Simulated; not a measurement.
# Polarisability and absorbance of two-dimensional VO2 (model structure), part 2 of 2

A sheet has no bulk dielectric constant, so the results for VO2 (model structure) are given per area. The cell was made here by substitution or stacking, whether or not such a phase is known.

DFT, PBE, plane-wave PAW, default files, scalar-relativistic, independent-particle optical response without local fields.

So far: Starting point; Relaxation.

## 3. Ground state and bands

The self-consistent density comes first; it also tells whether there is a gap, which decides the occupations and the need for a Drude term.

This step: DFT, PBE, plane-wave PAW, default files, scalar-relativistic, ground state.

The cell differs from the one that the last finished run ended in (c 28.578 → 17.270 Å).

input.yaml

```yaml
crystal:
  lattice:
    - [2.7411403103, -3.1e-09, 0.0]
    - [-1.3705701525, 2.3738971456, 0.0]
    - [0.0, 0.0, 17.27]
  atoms:
    - { symbol: V, position: [0.0, 0.0, 0.5], spin: 2.0 }
    - { symbol: O, position: [0.3333333333, 0.6666666667, 0.5656526815] }
    - { symbol: O, position: [0.3333333333, 0.6666666667, 0.4343473185] }
magnetization:
  spin_polarized: true
kpoints:
  mp_grid: { grid: [11, 11, 1] }
  band_path:
    path:
      - [0.0, 0.0, 0.0]
      - [0.5, 0.0, 0.0]
      - [0.33333333, 0.33333333, 0.0]
      - [0.0, 0.0, 0.0]
    npoints: 20
scf:
  occupations: { method: fermi_dirac, width: 0.05 }
  n_extra_bands: 8
hamiltonian:
  xc: pbe
  pseudopotentials: { kind: paw }
output:
  forces: true
  stress: true
  populations: true
  write_bands: true
  write_density: true
  write_potential: true
  elf: true
  volumetric_format: npy
```

Started as:

```
dft run input.yaml --threads 4 --pin off --max-ram 8192MiB --backend cpu --events-out ev --progress --plain --runs-dir out
```

Numbers of over 12 decimals in the logs are rounded to 6 here.

What it wrote:

```text
[...]
Crystal: 3 atoms, lattice volume = 112.379 Å³
Basis set: ecut = 420 eV, 2199 PW (Γ), exchange–correlation on 40×40×240 points (8 copies of the dense FFT grid, shifted against one another)
Bands: 21, of which v1, the nominal top of the filled ones, is band 13 counted from 1 (12 counted from 0)
Symmetry: 12 space group operations
[...]
k-points: 16 of 121 (time reversal used)
[...]
Starting moments: Σ|m| = 2 μB on 1 of 3 sites
[...]
SCF iter   1: F=—  HF=-4053.249924 eV  |F-HF|=—  |Δ(HF+E_count)|=         —  Δρ=8.33e-2 (↑8.33e-2 ↓4.56e-2)  dr2=1.55e1  dr2_m=1.33e0  M=0.701 μB ∫|m|=0.733 μB  β_m=0.30  ethr=3.10e-3  ⟨swp⟩=8.4  Hψ=4163  notcnv=0
[...]
SCF iter  10: F=-4048.612052 eV  HF=-4048.612052 eV  |F-HF|=2.99e-10  |Δ(HF+E_count)|=   1.92e-8  Δρ=5.12e-7 (↑3.09e-7 ↓5.12e-7)  dr2=5.70e-10  dr2_m=3.13e-11  M=0.683 μB ∫|m|=0.731 μB  ethr=1.52e-11  ⟨swp⟩=15.2  Hψ=5554  notcnv=0
SCF 1 converged in 10 iterations: F = -4048.612052 eV  dr2 = 5.70e-10
[...]
WARN: The output density's exchange-correlation potential varies sharply where the density is thin. Do not read a vacuum level from v_tot or v_xc, or from such a field of the output density. On a cell that repeats whose density bears no net charge and no dipole along the vacuum's axis use v_es (v_loc + v_h of the components); under efield.dipole_correction with no amplitude use v_es + v_field, which holds any externa [...]
NSCF: frozen V_eff on 61 k-points
SCF converged after 10 iterations
Magnetization: 0.6832 μB (12.8416 up, 12.1584 down)
Absolute magnetization: 0.7312 μB (∫|ρ↑−ρ↓|, with the PAW one-centre terms)
[...]
Per-site moments (μB) at R_I (Å): [(0.470917, 0.803070), (-0.0012849, 0.803070), (-0.0012849, 0.803070)]
Free energy (F): -4048.612052 eV
[...]
Internal energy: -4048.599808 eV  (E = F + TS)
E sigma→0 (E₀):  -4048.605930 eV
Entropy (-TS):   -0.012244 eV (-4.081 meV/atom)
Fermi energy:    -2.957642 eV
[...]
--- Forces (eV/Å), atoms counted from 1 ---
  atom   1  V     -0.00000000     0.00000000     0.00000000
  atom   2  O      0.00000000     0.00000000    -0.01556519
  atom   3  O      0.00000000     0.00000000     0.01556519
  max |Σ_I F_I| component: 5.55e-17 eV/Å
--- Stress (GPa, compression-positive) ---
        0.000631      -0.000000       0.000000
       -0.000000       0.000631       0.000000
        0.000000       0.000000      -0.052013
  P = ⅓ Tr σ = -0.0169 GPa (-0.169 kbar)
--- Band table (eV; the first three rows and the last of 32) ---
  k-point 0 ↑: bands = [... 9 lower, -5.7081, -5.7081, -4.6347, -1.9670, -0.4331, -0.4331, -0.3786, -0.3786, ... 4 higher]
  k-point 1 ↑: bands = [... 9 lower, -5.9946, -5.8566, -4.4775, -2.1800, -0.4899, -0.4416, -0.4279, -0.2212, ... 4 higher]
  k-point 2 ↑: bands = [... 9 lower, -6.5429, -6.2166, -4.3574, -2.7356, -0.6341, -0.4258, -0.3995, 0.1587, ... 4 higher]
  k-point 15 ↓: bands = [... 9 lower, -6.9300, -6.1121, -4.8188, -2.8215, -1.0470, 0.6646, 0.7170, 1.5338, ... 4 higher]
--- Löwdin populations: 3 sites ---
  site symbol       q [e]    m [muB]
     0      V     11.7996     0.6793
     1      O      6.5415    -0.0035
     2      O      6.5415    -0.0035
  spilling = 0.004698 (of n_electrons = 25.000000)
```

Elapsed: 2 s, on 4 threads of AMD EPYC 9R45, shared host; peak memory 0.56 GiB; 7.3 s of CPU time.

The column dr2 measures how far the density is from self-consistency, as an energy; F and HF (Harris–Foulkes) agree once it is small.

Read-outs, printed or worked out from the files:

```
free energy            : -4048.6121 eV
Fermi energy           : -2.958 eV
magnetization          : 0.6832 μB
absolute magnetization : 0.7312 μB
site moments           : 0.4709, -0.001285, -0.001285 μB
electrons              : 25
symmetry operations    : 12
gap on the path        : 0 eV
```

There are states at the Fermi level within the smearing, so the occupations stay smeared and the carriers get a Drude term. The cell is left with forces up to 0.02 eV/Å after its relaxation.

Both spins together. Electronic bands along the path, in eV, zero at the Fermi level; # counts the bands kept:

```tsv
point	#10	#11	#12	#13	#14	#15	#16	#17
Γ	-2.67	-1.68	-1.66	0.99	1.73	2.52	2.52	2.58
halfway	-3.27	-1.45	-1.42	-0.23	0.46	2.19	2.54	2.69
M	-2.59	-1.69	-1.63	-0.29	0.39	1.94	1.95	2.58
halfway	-3.16	-1.77	-1.71	-0.56	0.13	1.40	2.23	2.68
K	-3.09	-2.00	-1.91	-0.47	0.17	0.94	1.83	3.10
halfway	-3.24	-1.38	-1.35	-0.52	0.18	2.17	2.49	2.67
Γ	-2.67	-1.68	-1.66	0.99	1.73	2.52	2.52	2.58
```

Spin density in the ca plane at fractional y = 0.667, with atoms of O within 0.2 Å of it.

Values in units of 1e-2 e/Å³, 5 rows by 16 columns, each cell a mean:
```
 0.0  0.0  0.0  0.0  0.0  0.0  0.1  3.2  5.2  0.2  0.0  0.0  0.0  0.0  0.0  0.0
 0.0  0.0  0.0  0.0  0.0  0.0  0.1  1.8  3.0  0.1  0.0  0.0  0.0  0.0  0.0  0.0
 0.0  0.0  0.0  0.0  0.0  0.0  0.7 -0.5 -0.1  0.3  0.0  0.0  0.0  0.0  0.0  0.0
 0.0  0.0  0.0  0.0  0.0  0.0  1.2 -0.8 -0.4  0.8  0.0  0.0  0.0  0.0  0.0  0.0
 0.0  0.0  0.0  0.0  0.0  0.0  0.1  1.0  1.8  0.0  0.0  0.0  0.0  0.0  0.0  0.0
```
Atoms in or near the plane, at fractional coordinates: O at (0.57, 0.33), O at (0.43, 0.33).

Valence density in the ca plane at fractional y = 0.667, with atoms of O within 0.2 Å of it. It is the smooth field of the valence electrons, not physical close to the nuclei.

Ten steps, logarithmic in the rise over the least value, from '0' (0.0 e/Å³) to '9' (6.2 e/Å³), each cell a mean:
```
00000000000000000123456432100000000000000000
00000000000000000123456432100000000000000000
00000000000000001245444454310000000000000000
00000000000000001478644577530000000000000000
00000000000000002699854799841000000000000000
00000000000000002699854799841000000000000000
00000000000000001478754688631000000000000000
00000000000000001245544455310000000000000000
```
Atoms in or near the plane, at fractional coordinates: O at (0.57, 0.33), O at (0.43, 0.33).

## 4. Spectrum

The spectrum is a sum over vertical transitions between filled and empty bands at the fixed density, so many empty bands are needed.

This step: DFT, PBE, plane-wave PAW, default files, scalar-relativistic, independent-particle optical response without local fields.

input.yaml, the sections that differ from step 3:

```yaml
kpoints:
  mp_grid: { grid: [15, 15, 1] }
scf:
  occupations: { method: fermi_dirac, width: 0.05 }
output:
  optics:
    e_range: [0, 20]
    de: 0.05
    sigma: 0.05
    drude_damping: 0.05
    nscf_kmesh: { grid: [27, 27, 1] }
    bands: { spectra_wanted_up_to: 20 }
# crystal, magnetization, hamiltonian: as in step 3
```

What it wrote:

```text
[...]
Crystal: 3 atoms, lattice volume = 112.379 Å³
Basis set: ecut = 420 eV, 2199 PW (Γ)
Bands: 18, of which v1, the nominal top of the filled ones, is band 13 counted from 1 (12 counted from 0)
Symmetry: 12 space group operations
[...]
k-points: 27 of 225 (time reversal used)
[...]
Starting moments: Σ|m| = 2 μB on 1 of 3 sites
[...]
SCF iter   1: F=—  HF=-4053.244974 eV  |F-HF|=—  |Δ(HF+E_count)|=         —  Δρ=8.30e-2 (↑8.30e-2 ↓4.56e-2)  dr2=1.55e1  dr2_m=1.30e0  M=0.714 μB ∫|m|=0.746 μB  β_m=0.30  ethr=3.10e-3  ⟨swp⟩=8.2  Hψ=5875  notcnv=0
[...]
SCF iter  12: F=-4048.611516 eV  HF=-4048.611516 eV  |F-HF|=5.46e-12  |Δ(HF+E_count)|=  2.27e-11  Δρ=1.91e-8 (↑1.48e-8 ↓1.91e-8)  dr2=9.49e-13  dr2_m=3.49e-14  M=0.670 μB ∫|m|=0.716 μB  ethr=1.00e-12  ⟨swp⟩=10.4  Hψ=4468  notcnv=0
SCF 1 converged in 12 iterations: F = -4048.611516 eV  dr2 = 9.49e-13
[...]
WARN: output.optics: on 20 of the rows wanted, those up to 20.000 eV, the energy-loss function is not bounded in the bands left out, and is left empty along some axis. In full: what the bands over the 49 summed would add to eps1, eps2 and the energy-loss function is held between a lower and an upper bound (10 Lanczos steps). eps1, eps2 and their loss function (loss_summed_bands) are given on every row as the summed b [...]
SCF converged after 12 iterations
Magnetization: 0.6697 μB (12.8348 up, 12.1652 down)
Absolute magnetization: 0.7171 μB (∫|ρ↑−ρ↓|, with the PAW one-centre terms)
[...]
Per-site moments (μB) at R_I (Å): [(0.461744, 0.803070), (-0.00145218, 0.803070), (-0.00145218, 0.803070)]
Free energy (F): -4048.611516 eV
[...]
Internal energy: -4048.598536 eV  (E = F + TS)
E sigma→0 (E₀):  -4048.605026 eV
Entropy (-TS):   -0.012980 eV (-4.327 meV/atom)
Fermi energy:    -2.964106 eV
[...]
--- Band table (eV; the first three rows and the last of 54) ---
  k-point 0 ↑: bands = [... 9 lower, -5.7069, -5.7069, -4.6345, -1.9595, -0.4286, -0.4286, -0.3759, -0.3759, ... 1 higher]
  k-point 1 ↑: bands = [... 9 lower, -5.8741, -5.7889, -4.5353, -2.0750, -0.4596, -0.4273, -0.4157, -0.2890, ... 1 higher]
  k-point 2 ↑: bands = [... 9 lower, -6.2372, -6.0070, -4.3944, -2.4041, -0.5449, -0.4607, -0.4088, -0.0584, ... 1 higher]
  k-point 26 ↓: bands = [... 9 lower, -7.2288, -6.0457, -4.8646, -2.7934, -1.1361, 0.7219, 0.7359, 1.5342, ... 1 higher]
```

Wall time 23 s (4 threads); peak memory 2.1 GiB.

This step gave:

```
magnetization                                       : 0.6697 μB
absolute magnetization                              : 0.7171 μB
site moments                                        : 0.4617, -0.001452, -0.001452 μB
strongest absorbance peak                           : 5.816 eV
peak absorbance                                     : 17.80 %
bands summed                                        : 49
spectra valid up to                                 : 26.97 eV
program's estimate of the k-sum error in Im epsilon : 0.15 %
electrons in the f-sum                              : 13.78
```

The absorbance of the free sheet, E ∥ x or y has structure finer than the step of the table below, so its rows give means over 1 eV, whole bins alone (the curve runs from 0.3 to 20 eV). Peaks (eV: height): 2.6: 11.8, 3.0: 8.20, 4.5: 11.8, 5.8: 17.8, 6.8: 16.1, 8.4: 6.59.

Absorbance of the free sheet, E ∥ x or y against photon energy; means over each step:

photon energy (eV), absorbance of the free sheet, E ∥ x or y (%) and a bar:
```
        1        0.4 
        2        5.8 ###########
        3        5.6 ###########
        4        5.1 ##########
        5        9.8 ####################
        6       14.9 ##############################
        7       12.3 #########################
        8        5.6 ###########
        9        2.3 ####
       10        0.9 #
       11        2.8 #####
       12        3.3 ######
       13        3.7 #######
       14        3.8 #######
       15        2.7 #####
       16        2.8 #####
       17        3.0 ######
       18        4.7 #########
       19        5.9 ###########
```

The Im polarisability per area, E ∥ x or y has structure finer than the step of the table below, so its rows give means over 1 eV, whole bins alone (the curve runs from 0.3 to 20 eV). Peaks (eV: height): 2.6: 8.14, 3.0: 4.69, 4.5: 4.65, 5.8: 5.91, 6.8: 4.44.

The Im polarisability per area, E ∥ x or y by photon energy; means over each step:

```tsv
photon energy (eV)	Im polarisability per area, E ∥ x or y (Å)
1	0.533
2	4.71
3	3.37
4	2.06
5	3.44
6	4.65
7	3.23
8	1.20
9	0.416
10	0.149
11	0.411
12	0.445
13	0.466
14	0.439
15	0.287
16	0.285
17	0.290
18	0.428
19	0.518
```

Table of Re polarisability per area, E ∥ x or y by photon energy:

photon energy (eV), Re polarisability per area, E ∥ x or y (Å) and a bar from the least value:
```
        1        2.1 ###############
        2        6.6 ##############################
        3        0.0 #########
        4        2.7 #################
        5        1.7 ##############
        6       -1.2 ####
        7       -2.6 
        8       -2.1 ##
        9       -1.5 ####
       10       -0.5 #######
       11       -0.3 #######
       12       -0.2 ########
       13       -0.2 ########
       14       -0.3 ########
       15       -0.2 ########
       16       -0.1 ########
       17        0.1 #########
       18        0.2 #########
       19        0.2 #########
       20        0.1 #########
```

## 5. What came out

```
gap on the path           : 0 eV
strongest absorbance peak : 5.82 eV
peak absorbance           : 17.8 %
```

What this shows: At this level (PBE, independent particles) the VO2 sheet is metallic or nearly so and absorbs 8.4 % of green light at normal incidence. In the base run the highest peak of the absorbance, the carriers’ rise at the lowest energies apart, is 17.8 % of normally incident light, at 5.82 eV (E ∥ x, up to 20 eV). The carriers' damping of 0.05 eV is typed, not computed; it shapes the response at the lowest energies. The magnetic state comes from one start and need not be the lowest. In the base run the cell is 17.3 Å high, and the in-plane polarisability is (ε − 1) times that height over 4π; a run in another cell uses its own height. The Fermi-Dirac width of 0.05 eV acts as an electron temperature of 580 K in the carriers' term.

[Logs are printed without paths, hosts, clocks, repeated set-up lines and the standing remarks that a program may print on its own settings, such as how far it seeks lower states.]

[Hosts, paths, dates, database ids (printed as entryN), source tags and the programs' standing remarks are cut or masked in the printed files.]
